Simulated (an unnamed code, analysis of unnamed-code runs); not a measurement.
**Charge state 0 of Cr_Al in AlP (F-43m)**

Wanted: the geometry of Cr_Al at charge 0 in AlP (F-43m), and the states that it brings. We take a cell of 64 host atoms with 1 Al taken out and 1 Cr put in.

Method: plane-wave PAW DFT, PBE; relaxation and single points of a defect supercell, in the unnamed code.

## Step 1: Starting point

The cell holds 64 atoms: 31 Al, 32 P and 1 Cr. Cell: a = 11.014 Å, b = 11.014 Å, c = 11.014 Å, α = 90.0°, β = 90.0°, γ = 90.0°. It derives from AlP (space group F-43m). Nearest the centre at fractional (0.500, 0.500, 0.500): Cr57 at 0.00 Å, P8 at 2.38 Å, P46 at 2.38 Å, P31 at 2.38 Å, P53 at 2.38 Å, Al27 at 3.89 Å, Al19 at 3.89 Å, Al12 at 3.89 Å.

Known beforehand: the electronic dielectric constant, 8.12, and the static one, 10.38, from a response run on this crystal (DFPT, PBE) at that run's own cell.

The cell's shortest repeat is 11.0 Å.

The run is spin-polarised, with the moment locked to 3 μB.

## Step 2: Relaxing the atoms, PBE

Each atom starts 0.05 Å or so off its site in a random direction: a symmetric start keeps its symmetry, and would miss off-centre moves and Jahn–Teller distortions. Forces are taken at the zone centre alone. The moment is locked at 3 μB to get this spin state; other moments, where tried, are runs of their own.

Input file q0_M3.relax_smeared/input.yaml:

```yaml
crystal:
  lattice:
    - [11.01445076, 0.0, 0.0]
    - [0.0, 0.0, -11.01445076]
    - [0.0, 11.01445076, 0.0]
  atoms:
    - { symbol: Al, position: [0.0, 0.0, 0.0] }
    - { symbol: Al, position: [0.0, 0.25, 0.25] }
    - { symbol: Al, position: [0.25, 0.0, 0.25] }
    - { symbol: Al, position: [0.25, 0.25, 0.0] }
    - { symbol: P, position: [0.125, 0.125, 0.375] }
    - { symbol: P, position: [0.125, 0.375, 0.125] }
    - { symbol: P, position: [0.375, 0.125, 0.125] }
    - { symbol: P, position: [0.375, 0.375, 0.375] }
    - { symbol: Al, position: [0.0, 0.0, 0.5] }
    - { symbol: Al, position: [0.0, 0.25, 0.75] }
    - { symbol: Al, position: [0.25, 0.0, 0.75] }
    - { symbol: Al, position: [0.25, 0.25, 0.5] }
    - { symbol: P, position: [0.125, 0.125, 0.875] }
    - { symbol: P, position: [0.125, 0.375, 0.625] }
    - { symbol: P, position: [0.375, 0.125, 0.625] }
    - { symbol: P, position: [0.375, 0.375, 0.875] }
    - { symbol: Al, position: [0.0, 0.5, 0.0] }
    - { symbol: Al, position: [0.0, 0.75, 0.25] }
    - { symbol: Al, position: [0.25, 0.5, 0.25] }
    - { symbol: Al, position: [0.25, 0.75, 0.0] }
    - { symbol: P, position: [0.125, 0.625, 0.375] }
    - { symbol: P, position: [0.125, 0.875, 0.125] }
    - { symbol: P, position: [0.375, 0.625, 0.125] }
    - { symbol: P, position: [0.375, 0.875, 0.375] }
    - { symbol: Al, position: [0.0, 0.5, 0.5] }
    - { symbol: Al, position: [0.0, 0.75, 0.75] }
    - { symbol: Al, position: [0.25, 0.5, 0.75] }
    - { symbol: Al, position: [0.25, 0.75, 0.5] }
    - { symbol: P, position: [0.125, 0.625, 0.875] }
    - { symbol: P, position: [0.125, 0.875, 0.625] }
    - { symbol: P, position: [0.375, 0.625, 0.625] }
    - { symbol: P, position: [0.375, 0.875, 0.875] }
    - { symbol: Al, position: [0.5, 0.0, 0.0] }
    - { symbol: Al, position: [0.5, 0.25, 0.25] }
    - { symbol: Al, position: [0.75, 0.0, 0.25] }
    - { symbol: Al, position: [0.75, 0.25, 0.0] }
    - { symbol: P, position: [0.625, 0.125, 0.375] }
    - { symbol: P, position: [0.625, 0.375, 0.125] }
    - { symbol: P, position: [0.875, 0.125, 0.125] }
    - { symbol: P, position: [0.875, 0.375, 0.375] }
    - { symbol: Al, position: [0.5, 0.0, 0.5] }
    - { symbol: Al, position: [0.5, 0.25, 0.75] }
    - { symbol: Al, position: [0.75, 0.0, 0.75] }
    - { symbol: Al, position: [0.75, 0.25, 0.5] }
    - { symbol: P, position: [0.625, 0.125, 0.875] }
    - { symbol: P, position: [0.625, 0.375, 0.625] }
    - { symbol: P, position: [0.875, 0.125, 0.625] }
    - { symbol: P, position: [0.875, 0.375, 0.875] }
    - { symbol: Al, position: [0.5, 0.5, 0.0] }
    - { symbol: Al, position: [0.5, 0.75, 0.25] }
    - { symbol: Al, position: [0.75, 0.5, 0.25] }
    - { symbol: Al, position: [0.75, 0.75, 0.0] }
    - { symbol: P, position: [0.625, 0.625, 0.375] }
    - { symbol: P, position: [0.625, 0.875, 0.125] }
    - { symbol: P, position: [0.875, 0.625, 0.125] }
    - { symbol: P, position: [0.875, 0.875, 0.375] }
    - { symbol: Cr, position: [0.5, 0.5, 0.5], spin: 3.0 }
    - { symbol: Al, position: [0.5, 0.75, 0.75] }
    - { symbol: Al, position: [0.75, 0.5, 0.75] }
    - { symbol: Al, position: [0.75, 0.75, 0.5] }
    - { symbol: P, position: [0.625, 0.625, 0.875] }
    - { symbol: P, position: [0.625, 0.875, 0.625] }
    - { symbol: P, position: [0.875, 0.625, 0.625] }
    - { symbol: P, position: [0.875, 0.875, 0.875] }
  host:
    repeats: [2, 2, 2]
    atoms:
      - { symbol: Al, position: [0.0, 0.0, 0.0] }
      - { symbol: Al, position: [0.0, 0.5, 0.5] }
      # ... 6 more atoms of the perfect host
basis:
  ecutwfc: 420
  xc_grid: 2
hamiltonian:
  xc: pbe
kpoints:
  mp_grid: { grid: [1, 1, 1] }
magnetization:
  spin_polarized: true
  initial_magnetization: 3
  spin_locking: { lock_magnetization: hard }
scf:
  occupations: { method: fermi_dirac, width: 0.01 }
  max_iter: 80
output:
  forces: true
  charged_corrections:
    epsilon: 8.12
    static_epsilon: 10.38
    defect_position: [0.5, 0.5, 0.5]
relax:
  f_tol: 0.01
  max_steps: 80
  random_displacement: { amplitude: 0.05, seed: 7 }
checkpoint:
  write: "../q0_M3.relax_smeared.run"
  compress: false
  write_wavefunctions: true
  write_every: 100000
```

Run with:

```
> dft run input.yaml --threads 4 --pin off --max-ram 7536MiB --backend cpu --events-out ev --progress --plain --runs-dir out
```

Numbers of over 12 decimals in the logs are rounded to 6 here.

Log:

```text
[... repeated set-up lines and file paths are left out, and long positions are rounded to six places ...]
Engine: dft, aarch64-unknown-linux-gnu
Pseudopotentials: kind: paw
Pseudopotential: Al, paw, valence charge 3, recommended cutoff 420 eV (normal), Al.paw
Pseudopotential: P, paw, valence charge 5, recommended cutoff 420 eV (normal), P.paw
Pseudopotential: Cr, paw, valence charge 14, recommended cutoff 420 eV (normal), Cr.paw
Functional definition: PBE
  parameter kappa = 0.804
  parameter beta = 0.066725
  exchange = pbe_x(kappa = kappa, mu = beta*pi^2/3)
  correlation = pbe_c(beta = beta)
Crystal: 64 atoms, lattice volume = 1336.253 Å³
Basis set: ecut = 420 eV, 26001 PW (Γ), exchange–correlation on 150×150×150 points (8 copies of the dense FFT grid, shifted against one another)
Bands: 199, of which v1, the nominal top of the filled ones, is band 134 counted from 1 (133 counted from 0)
Symmetry: 1 space group operations
k-points: 1
Non-local potential: Al, projectors of the file, l = 0: 2, l = 1: 2, l = 2: 1
Non-local potential: P, projectors of the file, l = 0: 2, l = 1: 2, l = 2: 2
Non-local potential: Cr, projectors of the file, l = 0: 3, l = 1: 2, l = 2: 3, l = 3: 1
PAW form: soft (Blöchl's): semilocal exchange-correlation on the pseudo side does not see the compensation charge
PAW one-centre angular grid: Al, 110 points (default); XC on 64 Gauss nodes
PAW one-centre angular grid: P, 110 points (default); XC on 64 Gauss nodes
PAW one-centre angular grid: Cr, 590 points (default); XC on 64 Gauss nodes
Initial density: superposition of atomic densities (chi_scale 0.1, normalization cell)
Starting moments: Σ|m| = 3 μB on 1 of 64 sites
Initial wavefunctions: pseudopotential atomic-orbital guess
Functional: x = pbe(κ = 0.804, μ = 0.219515), c = pbe(β = 0.066725)
SCF iter   1: F=—  HF=-44268.442725 eV  |F-HF|=—  |Δ(HF+E_count)|=         —  Δρ=2.75e-2 (↑2.75e-2 ↓2.57e-2)  dr2=5.24e1  dr2_m=1.44e-1  M=3.000 μB ∫|m|=3.398 μB  β_m=0.30  ethr=3.10e-3  ⟨swp⟩=8.5  Hψ=2121  notcnv=0  defer=71
preconditioner: auto → Resta (q_TF=auto, 2.086 Å⁻¹)  ε∞=4.6  [insulator: Δε(μ)=0.029 eV  Ē_g=8.585 eV  σ=0.010 eV  W_gap=0.61  n_scr=202 (ndim 8)  ℏωp=16.3 eV  f_vac=0.000  D(μ)=31.55/eV (n_scr^D=202)  ε∞_Penn≈4.6]
spin=Collinear: Resta preconditioning applied to the charge; magnetization (m = ρ↑ − ρ↓) channel mixes plain (no charge-response kernel on spin).
SCF iter   2: F=—  HF=-44261.317396 eV  |F-HF|=—  |Δ(HF+E_count)|=    7.13e0  Δρ=1.72e-2 (↑1.72e-2 ↓1.72e-2)  dr2=1.99e1  dr2_m=1.31e-1  M=3.000 μB ∫|m|=3.446 μB  β_m=0.48  ethr=3.10e-3  ⟨swp⟩=3.5  Hψ=759  notcnv=0  defer=118
SCF iter   3: F=—  HF=-44256.796002 eV  |F-HF|=—  |Δ(HF+E_count)|=    4.52e0  Δρ=9.62e-3 (↑9.62e-3 ↓7.49e-3)  dr2=4.02e0  dr2_m=4.46e-2  M=3.000 μB ∫|m|=3.637 μB  β_m=0.48  ethr=3.10e-3  ⟨swp⟩=4.0  Hψ=721  notcnv=0  defer=118
SCF iter   4: F=—  HF=-44256.397937 eV  |F-HF|=—  |Δ(HF+E_count)|=   3.98e-1  Δρ=2.75e-3 (↑2.75e-3 ↓2.43e-3)  dr2=3.48e-1  dr2_m=2.84e-3  M=3.000 μB ∫|m|=3.713 μB  β_m=0.65  ethr=1.51e-3  ⟨swp⟩=3.5  Hψ=751  notcnv=0  defer=118
SCF iter   5: F=—  HF=-44256.471914 eV  |F-HF|=—  |Δ(HF+E_count)|=   7.40e-2  Δρ=8.35e-4 (↑8.35e-4 ↓5.96e-4)  dr2=2.84e-2  dr2_m=5.14e-4  M=3.000 μB ∫|m|=3.747 μB  β_m=0.83  ethr=1.30e-4  ⟨swp⟩=3.5  Hψ=762  notcnv=0  defer=118
SCF iter   6: F=—  HF=-44256.489694 eV  |F-HF|=—  |Δ(HF+E_count)|=         —  Δρ=3.36e-4 (↑3.36e-4 ↓1.56e-4)  dr2=3.46e-3  dr2_m=2.65e-4  M=3.000 μB ∫|m|=3.771 μB  β_m=0.83  ethr=1.07e-5  ⟨swp⟩=3.5  Hψ=691  notcnv=0  defer=118
SCF iter   7: F=—  HF=-44256.491219 eV  |F-HF|=—  |Δ(HF+E_count)|=   1.53e-3  Δρ=1.02e-4 (↑1.02e-4 ↓6.36e-5)  dr2=2.82e-4  dr2_m=1.88e-5  M=3.000 μB ∫|m|=3.773 μB  β_m=0.91  ethr=1.30e-6  ⟨swp⟩=2.5  Hψ=641  notcnv=0  defer=118
SCF iter   8: F=—  HF=-44256.491425 eV  |F-HF|=—  |Δ(HF+E_count)|=   2.07e-4  Δρ=4.47e-5 (↑4.47e-5 ↓1.47e-5)  dr2=4.80e-5  dr2_m=6.78e-6  M=3.000 μB ∫|m|=3.773 μB  β_m=0.96  ethr=1.06e-7  ⟨swp⟩=2.5  Hψ=673  notcnv=0  defer=118
SCF iter   9: F=—  HF=-44256.491446 eV  |F-HF|=—  |Δ(HF+E_count)|=   2.07e-5  Δρ=3.27e-5 (↑3.27e-5 ↓9.72e-6)  dr2=1.44e-5  dr2_m=3.53e-6  M=3.000 μB ∫|m|=3.773 μB  β_m=0.98  ethr=1.80e-8  ⟨swp⟩=3.0  Hψ=701  notcnv=0  defer=118
SCF iter  10: F=—  HF=-44256.491454 eV  |F-HF|=—  |Δ(HF+E_count)|=   7.85e-6  Δρ=1.74e-5 (↑1.74e-5 ↓5.49e-6)  dr2=4.45e-6  dr2_m=1.02e-6  M=3.000 μB ∫|m|=3.773 μB  β_m=0.99  ethr=5.38e-9  ⟨swp⟩=2.5  Hψ=709  notcnv=0  defer=118
SCF iter  11: F=—  HF=-44256.491458 eV  |F-HF|=—  |Δ(HF+E_count)|=   3.58e-6  Δρ=9.85e-6 (↑9.85e-6 ↓2.51e-6)  dr2=1.36e-6  dr2_m=3.48e-7  M=3.000 μB ∫|m|=3.773 μB  β_m=0.99  ethr=1.67e-9  ⟨swp⟩=3.0  Hψ=776  notcnv=0  defer=118
SCF iter  12: F=—  HF=-44256.491459 eV  |F-HF|=—  |Δ(HF+E_count)|=   1.34e-6  Δρ=1.12e-5 (↑1.12e-5 ↓2.95e-6)  dr2=3.31e-6  dr2_m=2.70e-7  M=3.000 μB ∫|m|=3.773 μB  β_m=1.00  ethr=5.10e-10  ⟨swp⟩=3.0  Hψ=754  notcnv=0  defer=118
SCF iter  13: F=-44256.491459 eV  HF=-44256.491459 eV  |F-HF|=2.08e-8  |Δ(HF+E_count)|=   3.64e-8  Δρ=4.65e-6 (↑4.65e-6 ↓7.96e-7)  dr2=1.66e-7  dr2_m=7.20e-8  M=3.000 μB ∫|m|=3.773 μB  ethr=5.10e-10  ⟨swp⟩=2.5  Hψ=1221  notcnv=0
SCF 1 converged in 13 iterations: F = -44256.491459 eV  dr2 = 1.66e-7
  greatest PAW one-centre occupation: 1.000 electrons in one spin orbital (limit 2), on the Cr atom at site 56 (counted from 0), in its partial waves of l = 0
relax step   1: F+E_penalty+E_count = -44256.49145889 eV  Δ(F+E_penalty+E_count) = +0.000e0 eV  max|allowed force component| = 1.055e0 eV/Å  Δτ_max = 0.0000 Å  (13 SCF iters, dr2 threshold 2.50e-6 eV, accepted)
[... the SCF cycles and remarks between the steps are left out from here to the last step ...]
relax step   2: F+E_penalty+E_count = -44257.28343154 eV  Δ(F+E_penalty+E_count) = -7.920e-1 eV  max|allowed force component| = 3.194e-1 eV/Å  Δτ_max = 0.0716 Å  (6 SCF iters, dr2 threshold 6.96e-5 eV, accepted)
relax step   3: F+E_penalty+E_count = -44257.38960524 eV  Δ(F+E_penalty+E_count) = -1.062e-1 eV  max|allowed force component| = 6.604e-2 eV/Å  Δτ_max = 0.0402 Å  (7 SCF iters, dr2 threshold 6.38e-6 eV, accepted)
relax step   4: F+E_penalty+E_count = -44257.39320972 eV  Δ(F+E_penalty+E_count) = -3.604e-3 eV  max|allowed force component| = 3.326e-2 eV/Å  Δτ_max = 0.0077 Å  (7 SCF iters, dr2 threshold 2.73e-7 eV, accepted)
relax step   5: F+E_penalty+E_count = -44257.39401085 eV  Δ(F+E_penalty+E_count) = -8.011e-4 eV  max|allowed force component| = 3.262e-2 eV/Å  Δτ_max = 0.0087 Å  (8 SCF iters, accepted)
relax step   6: F+E_penalty+E_count = -44257.27909613 eV  Δ(F+E_penalty+E_count) = +1.149e-1 eV  max|allowed force component| = 6.158e-1 eV/Å  Δτ_max = 0.1951 Å  (9 SCF iters, dr2 threshold 2.70e-7 eV, rejected (line search))
relax step   7: F+E_penalty+E_count = -44257.39561119 eV  Δ(F+E_penalty+E_count) = -1.600e-3 eV  max|allowed force component| = 4.509e-2 eV/Å  Δτ_max = 0.0130 Å  (9 SCF iters, accepted)
relax step   8: F+E_penalty+E_count = -44257.39899521 eV  Δ(F+E_penalty+E_count) = -3.384e-3 eV  max|allowed force component| = 6.115e-2 eV/Å  Δτ_max = 0.0185 Å  (7 SCF iters, dr2 threshold 1.95e-6 eV, accepted)
relax step   9: F+E_penalty+E_count = -44257.40323618 eV  Δ(F+E_penalty+E_count) = -4.241e-3 eV  max|allowed force component| = 4.570e-2 eV/Å  Δτ_max = 0.0239 Å  (7 SCF iters, dr2 threshold 3.74e-6 eV, accepted)
relax step  10: F+E_penalty+E_count = -44257.39681802 eV  Δ(F+E_penalty+E_count) = +6.418e-3 eV  max|allowed force component| = 1.474e-1 eV/Å  Δτ_max = 0.0613 Å  (8 SCF iters, dr2 threshold 1.17e-6 eV, rejected (line search))
relax step  11: F+E_penalty+E_count = -44257.40644662 eV  Δ(F+E_penalty+E_count) = -3.210e-3 eV  max|allowed force component| = 3.874e-2 eV/Å  Δτ_max = 0.0307 Å  (8 SCF iters, accepted)
relax step  12: F+E_penalty+E_count = -44257.40613391 eV  Δ(F+E_penalty+E_count) = +3.127e-4 eV  max|allowed force component| = 4.434e-2 eV/Å  Δτ_max = 0.0245 Å  (8 SCF iters, dr2 threshold 8.38e-7 eV, rejected (line search))
relax step  13: F+E_penalty+E_count = -44257.40741029 eV  Δ(F+E_penalty+E_count) = -9.637e-4 eV  max|allowed force component| = 1.118e-2 eV/Å  Δτ_max = 0.0118 Å  (7 SCF iters, accepted)
relax step  14: F+E_penalty+E_count = -44257.40726661 eV  Δ(F+E_penalty+E_count) = +1.437e-4 eV  max|allowed force component| = 2.460e-2 eV/Å  Δτ_max = 0.0086 Å  (7 SCF iters, rejected (line search))
SCF iter   1: F=—  HF=-44257.408200 eV  |F-HF|=—  |Δ(HF+E_count)|=         —  Δρ=1.11e-4 (↑1.11e-4 ↓8.73e-5)  dr2=4.07e-4  dr2_m=3.85e-5  M=3.000 μB ∫|m|=3.783 μB  β_m=0.65  ethr=2.23e-6  ⟨swp⟩=5.0  Hψ=929  notcnv=0  defer=118
SCF iter   2: F=—  HF=-44257.407477 eV  |F-HF|=—  |Δ(HF+E_count)|=   7.23e-4  Δρ=4.92e-5 (↑4.92e-5 ↓3.86e-5)  dr2=6.19e-5  dr2_m=7.60e-6  M=3.000 μB ∫|m|=3.783 μB  β_m=0.65  ethr=1.52e-7  ⟨swp⟩=2.0  Hψ=660  notcnv=0  defer=118
SCF iter   3: F=—  HF=-44257.407480 eV  |F-HF|=—  |Δ(HF+E_count)|=   3.13e-6  Δρ=1.30e-5 (↑1.30e-5 ↓6.72e-6)  dr2=2.87e-6  dr2_m=4.63e-7  M=3.000 μB ∫|m|=3.783 μB  β_m=0.80  ethr=2.32e-8  ⟨swp⟩=2.0  Hψ=665  notcnv=0  defer=118
SCF iter   4: F=—  HF=-44257.407481 eV  |F-HF|=—  |Δ(HF+E_count)|=   8.57e-7  Δρ=3.70e-6 (↑3.70e-6 ↓1.71e-6)  dr2=2.80e-7  dr2_m=4.27e-8  M=3.000 μB ∫|m|=3.783 μB  β_m=0.89  ethr=1.07e-9  ⟨swp⟩=3.0  Hψ=672  notcnv=0  defer=118
SCF iter   5: F=—  HF=-44257.407481 eV  |F-HF|=—  |Δ(HF+E_count)|=   1.29e-7  Δρ=2.99e-6 (↑2.99e-6 ↓7.37e-7)  dr2=1.17e-7  dr2_m=2.35e-8  M=3.000 μB ∫|m|=3.783 μB  β_m=0.79  ethr=1.05e-10  ⟨swp⟩=2.5  Hψ=671  notcnv=0  defer=118
SCF iter   6: F=—  HF=-44257.407481 eV  |F-HF|=—  |Δ(HF+E_count)|=   6.82e-9  Δρ=7.30e-7 (↑7.30e-7 ↓3.29e-7)  dr2=1.19e-8  dr2_m=1.30e-9  M=3.000 μB ∫|m|=3.783 μB  β_m=0.79  ethr=4.40e-11  ⟨swp⟩=2.5  Hψ=671  notcnv=0  defer=118
SCF iter   7: F=-44257.407481 eV  HF=-44257.407481 eV  |F-HF|=2.10e-8  |Δ(HF+E_count)|=   4.02e-9  Δρ=6.46e-7 (↑6.46e-7 ↓3.46e-7)  dr2=2.30e-8  dr2_m=3.26e-10  M=3.000 μB ∫|m|=3.783 μB  ethr=4.45e-12  ⟨swp⟩=2.0  Hψ=1233  notcnv=0
SCF 15 converged in 7 iterations: F = -44257.407481 eV  dr2 = 2.30e-8
relax step  15: F+E_penalty+E_count = -44257.40748099 eV  Δ(F+E_penalty+E_count) = -7.070e-5 eV  max|allowed force component| = 2.709e-3 eV/Å  Δτ_max = 0.0041 Å  (7 SCF iters, accepted)
NSCF: frozen V_eff on 1 k-points
the band table was solved once a step of the walk had ended and its energy, with any forces and stress, was formed, with the checks that follow a solve (2515 applications of the Hamiltonian). They found nothing against the state; [...]
SCF converged after 7 iterations
Stability checked in part: among states of this total moment the steps that led to this state did not find it unstable. No probe was made; neither looks for a lower state of another moment (fixed_total_moment; see scf.lower_state_search)
Magnetization: 3.0000 μB (135.0000 up, 132.0000 down)
Absolute magnetization: 3.7886 μB (∫|ρ↑−ρ↓|, with the PAW one-centre terms)
Spin contamination: 0.1713 ħ² per cell (⟨S²⟩ above its minimum at these occupations)
Per-site moments (μB) at R_I (Å): [(0.000169956, 0.983404), (0.00039466, 0.982334), (0.000253358, 0.981394), [... 61 left out ...]
Free energy (F): -44257.407481 eV
Harris-Foulkes:  -44257.407481 eV  (|F-HF|=2.10e-8)
Internal energy: -44257.407479 eV  (E = F + TS)
E sigma→0 (E₀):  -44257.407480 eV
Entropy (-TS):   -0.000002 eV (-0.000 meV/atom)
Fermi energy:    5.919316 (↑ 5.919316, ↓ 5.655053) eV
--- Per-component energies (eV) ---
  E_band       = -202.097469
  E_kinetic    = 3307.801112
  E_local      = -5737.340316  (includes V_loc(G=0)·N_el)
  E_nonlocal   = 1491.886952
  E_hartree    = 2177.897245
  E_xc         = -3340.258374
  E_vxc        = -3019.357978  (∫ρ·V_xc dr)
  E_paw        = -33908.904913  (= ΣΔE_a)
  E_vpaw       = -600.892669  (= ΣTr[D̂ρ^β])
  E_aug_tail   = 0.000402  (compensation charges beyond the density's cutoff)
  E_ewald      = -8248.489587
  E_smearing   = -0.000002  (= −TS)
  E_closure    = 0.000000  (closes the sum)
  Σ components = -44257.407481   (vs F -44257.407481, Δ=0.00e0)
--- Forces (eV/Å), atoms counted from 1 ---
  atom   1  Al    -0.00021758    -0.00005418     0.00000684
  atom   2  Al     0.00021371    -0.00021712    -0.00097246
  [... 5 atoms left out ...]
  atom   8  P      0.00115164    -0.00190683    -0.00270879
  [... 3 atoms left out ...]
  atom  12  Al    -0.00010840     0.00055103    -0.00017025
  [... 6 atoms left out ...]
  atom  19  Al     0.00010180    -0.00007400     0.00038183
  [... 7 atoms left out ...]
  atom  27  Al    -0.00018989     0.00043809    -0.00051786
  [... 3 atoms left out ...]
  atom  31  P      0.00173696     0.00081595     0.00169685
  [... 10 atoms left out ...]
  atom  42  Al    -0.00026853     0.00091679     0.00023864
  [... 1 atom left out ...]
  atom  44  Al     0.00007651     0.00006796    -0.00007969
  [... 1 atom left out ...]
  atom  46  P      0.00024128     0.00212780    -0.00231766
  [... 6 atoms left out ...]
  atom  53  P     -0.00049963    -0.00135014     0.00117875
  [... 3 atoms left out ...]
  atom  57  Cr     0.00105693     0.00030195     0.00123122
  [... 7 atoms left out ...]
  max |Σ_I F_I| component: 2.68e-6 eV/Å
--- Band table (eV) ---
  k-point 0 ↑: bands = ["-67.0276", "-38.4633", "-38.3589", "-38.3587", [... 191 left out ...] "10.8869", "10.8870", "10.8945", "10.9090"]
  k-point 0 ↓: bands = ["-64.2690", "-36.0064", "-35.5135", "-35.5134", [... 191 left out ...] "10.8909", "10.8910", "10.9081", "10.9150"]
--- Relaxed structure (15 steps of the walk, 11 accepted, 0 SCFs on fresh bases) ---
  F+E_penalty+E_count = -44257.40748099 eV   max|allowed force component| = 2.709e-3 eV/Å
  atoms:
    - { symbol: Al, position: [0.000394, 7.657053693979759e-5, -0.000488] }
    - { symbol: Al, position: [-0.000425, 0.251241, 0.249446] }
    [... 5 atoms left out ...]
    - { symbol: P, position: [0.379540, 0.370640, 0.378662] }
    [... 3 atoms left out ...]
    - { symbol: Al, position: [0.250511, 0.247762, 0.500737] }
    [... 6 atoms left out ...]
    - { symbol: Al, position: [0.253558, 0.499033, 0.252681] }
    [... 7 atoms left out ...]
    - { symbol: Al, position: [0.253554, 0.501107, 0.746342] }
    [... 3 atoms left out ...]
    - { symbol: P, position: [0.379540, 0.629494, 0.620376] }
    [... 10 atoms left out ...]
    - { symbol: Al, position: [0.499159, 0.247836, 0.749313] }
    [... 1 atom left out ...]
    - { symbol: Al, position: [0.750228, 0.247800, 0.498251] }
    [... 1 atom left out ...]
    - { symbol: P, position: [0.621193, 0.370779, 0.620247] }
    [... 6 atoms left out ...]
    - { symbol: P, position: [0.621225, 0.629384, 0.378762] }
    [... 3 atoms left out ...]
    - { symbol: Cr, position: [0.500250, 0.500093, 0.499495] }
    [... 7 atoms left out ...]
```

It took 3.2 min on 4 threads of Arm Neoverse V2, shared host; peak memory 1.8 GiB; 12 min of CPU time.

Step by step:

| step | energy less that of the first step (eV) | largest force component (eV/Å) |
| --- | --- | --- |
| 1 | 0.0000 | 1.0553 |
| 2 | -0.7920 | 0.3194 |
| 3 | -0.8981 | 0.0660 |
| 4 | -0.9018 | 0.0333 |
| 5 | -0.9026 | 0.0326 |
| 6 | -0.7876 | 0.6158 |
| 7 | -0.9042 | 0.0451 |
| 8 | -0.9075 | 0.0612 |
| 9 | -0.9118 | 0.0457 |
| 10 | -0.9054 | 0.1474 |
| 11 | -0.9150 | 0.0387 |
| 12 | -0.9147 | 0.0443 |
| 13 | -0.9160 | 0.0112 |
| 14 | -0.9158 | 0.0246 |
| 15 | -0.9160 | 0.0027 |

Relaxation steps 6, 10, 12, 14 were tried and not accepted.

The atoms that moved most (Å, from the sites as typed, ahead of the random displacement, the mean shift of all atoms taken out):

| atom | dx | dy | dz | length |
| --- | --- | --- | --- | --- |
| P8 | 0.046 | 0.046 | 0.049 | 0.081 |
| P46 | -0.046 | -0.047 | 0.047 | 0.081 |
| P53 | -0.046 | 0.047 | -0.047 | 0.081 |
| P31 | 0.046 | -0.046 | -0.049 | 0.081 |
| Al59 | -0.035 | -0.035 | 0.011 | 0.051 |
| Al51 | -0.035 | 0.035 | -0.011 | 0.051 |
| Al19 | 0.035 | 0.035 | 0.011 | 0.051 |
| Al27 | 0.035 | -0.035 | -0.011 | 0.051 |

The largest force component ends at 0.0027 eV/Å, within the tolerance of 0.01 eV/Å. The energy fell by 0.92 eV, counted from the randomly displaced start.

Neighbours of Cr57 at the end:

| atom | distance (Å) |
| --- | --- |
| P53 | 2.360 |
| P31 | 2.360 |
| P8 | 2.361 |
| P46 | 2.361 |
| Al19 | 3.844 |
| Al27 | 3.844 |
| Al51 | 3.845 |
| Al59 | 3.846 |

(Part 1 of 2 ends here.)

[Logs are printed without paths, hosts, clocks, repeated set-up lines and the standing remarks that a program may print on its own settings, such as how far it seeks lower states.]

[Hosts, paths, dates, database ids (printed as entryN), source tags and the programs' standing remarks are cut or masked in the printed files.]

[A defect's name tells the site on which it was built; relaxed atoms can leave that site.]

[For some hosts the program warned that the k-mesh of the response run may be too coarse for force constants and the static dielectric constant; such warnings are not shown here.]
